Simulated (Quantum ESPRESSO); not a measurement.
# ZnS: pressure against volume, fitted and tested on a withheld row

The database entry behind the starting cell differs from later determinations by our own check (about 0.1 % short), so it need not match the best structure at ambient conditions.

System: ZnS, 1 Zn and 1 S in the cell, space group F-43m. From the study “ZnS (F-43m): from Born charge to LO-TO splitting”.

Method: DFT LDA, scalar-relativistic, plane waves, PseudoDojo norm-conserving pseudopotentials (Quantum ESPRESSO 7.5). Settings shared by all rows: cutoff 92 Ry, 8×8×8 k-mesh, fixed occupations, SCF threshold 1.00e-12 Ry.

Each row is one run; the cell is scaled evenly and the fractional positions agree within 0.0002.

The table, with one value held back (times on 4 MPI ranks of Arm Neoverse V1, shared host):

```tsv
volume (Å³/atom)	pressure (GPa)	time
17.468	6.05	9.8 s
18.026	?	9.9 s
18.583	0.00	10 s
19.141	-2.36	11 s
19.698	-4.36	10 s
```

Fit the rows given and predict the pressure at volume = 18.026 Å³/atom.

**Law.** The bulk modulus is B = −dP/d ln V, and it changes with volume, so the pressure is fitted as a parabola in u = ln(V/18.583). In symbols, P = c0 + c1 u + c2 u², with pressure in GPa.

**Fit.** Least squares on 4 rows gives c0 = 0.006804, c1 = -85.9218 and c2 = 189.512.

```tsv
volume (Å³/atom)	u	computed	fit	computed − fit
17.468	-0.061877	6.05	6.049	0.001
18.583	0	0.00	0.007	-0.007
19.141	0.029585	-2.36	-2.369	0.009
19.698	0.05827	-4.36	-4.356	-0.004
```

At V = 18.583, where u = 0, the slope gives B = −dP/d ln V = 85.9 GPa. The fit crosses zero pressure at u = 7.9e-5, V = 18.58 Å³/atom.

**Prediction.** At volume = 18.026 Å³/atom, u = -0.030432, so the law predicts 2.797 GPa. The computed value is 2.77 GPa, 0.027 below the prediction (1.0 % of it). The row lies between fitted rows, so this is an interpolation.

[Host names and launcher messages were left out of these logs when they were recorded.]

[Logs are printed without paths, hosts, clocks, repeated set-up lines and the standing remarks that a program may print on its own settings, such as how far it seeks lower states.]

[Hosts, paths, dates, database ids (printed as entryN), source tags and the programs' standing remarks are cut or masked in the printed files.]
